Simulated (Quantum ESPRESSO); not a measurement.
Computed results, one entry a study.

## KCaCl3 (Pm-3m): modes at Γ and the response to a field

Symmetry: Pm-3m, No. 221, cubic system. Conventional cell: a = 5.202 Å, b = 5.202 Å, c = 5.202 Å, α = 90.00°, β = 90.00°, γ = 90.00°. Nearest to K lie 12 Cl at 3.68 Å. Nearest to Ca lie 6 Cl at 2.60 Å. Cl has 2 Ca at 2.60 Å and 4 K at 3.68 Å nearest. Farther neighbours and most contacts between anions are not listed.

```yaml
method: DFT LDA, scalar-relativistic, plane waves, PseudoDojo norm-conserving pseudopotentials
program: Quantum ESPRESSO 7.5
settings_of_one_run: cutoff 79 Ry, 4×4×4 k-mesh, fixed occupations, response threshold 1.00e-18, field response on, q point (0, 0, 0)
notes: These are harmonic frequencies at zero temperature: anharmonic shifts and linewidths and thermal expansion are left out. The structure comes from a database and need not be the phase that is stable at ambient conditions.
space_group_after_relaxation: Pm-3m
volume_per_atom: 28.2 Å³
gap_on_the_k_mesh: 4.58 eV
highest_optical_zone_centre_mode_no_lo_to_term: 318.3 cm⁻¹
lowest_optical_zone_centre_mode: -56.5 cm⁻¹
highest_mode_moved_by_the_lo_to_term: 365.3 cm⁻¹
mean_high_frequency_dielectric_constant: 2.77
largest_born_charge_in_size_third_of_the_trace: 2.40 e
imaginary_optical_modes_at_the_zone_centre_no_q_mesh_in_this_session: yes
```

At the LDA level the optical modes of KCaCl3 (Pm-3m) at the zone centre (no LO-TO term) run from 57i to 318 cm⁻¹, so the structure is a saddle point, with 3 modes beyond 10i cm⁻¹ there. Along the directions run, the highest mode that the macroscopic field moves lies at 365 cm⁻¹.

Measured cost of this study's runs, whether or not they are used above (LDA, KCaCl3, 5 atoms, k-mesh 4×4×4), on shared hosts:

| program | run | cutoff | hardware | runs | wall time |
| --- | --- | --- | --- | --- | --- |
| Quantum ESPRESSO's pw.x | SCF | 79 Ry | 4 MPI ranks of Intel Xeon at 2.70GHz | 2 | 17 to 19 s each |
| Quantum ESPRESSO's pw.x | cell relaxation | 95 Ry | 4 MPI ranks of Intel Xeon at 2.70GHz | 1 | 3.3 min |
| Quantum ESPRESSO's ph.x | phonons by linear response | 79 Ry | 4 MPI ranks of Intel Xeon at 2.70GHz | 1 | 15 min |
| Quantum ESPRESSO's dynmat.x | zone-centre modes, IR and Raman | 79 Ry | 1 thread of Intel Xeon at 2.70GHz | 4 | 0.68 to 0.72 s each |

Each time is that of one step. Some steps read the files of earlier runs, which need not all be listed here.

[Host names and launcher messages were left out of these logs when they were recorded.]

[Logs are printed without paths, hosts, clocks, repeated set-up lines and the standing remarks that a program may print on its own settings, such as how far it seeks lower states.]

[Hosts, paths, dates, database ids (printed as entryN), source tags and the programs' standing remarks are cut or masked in the printed files.]
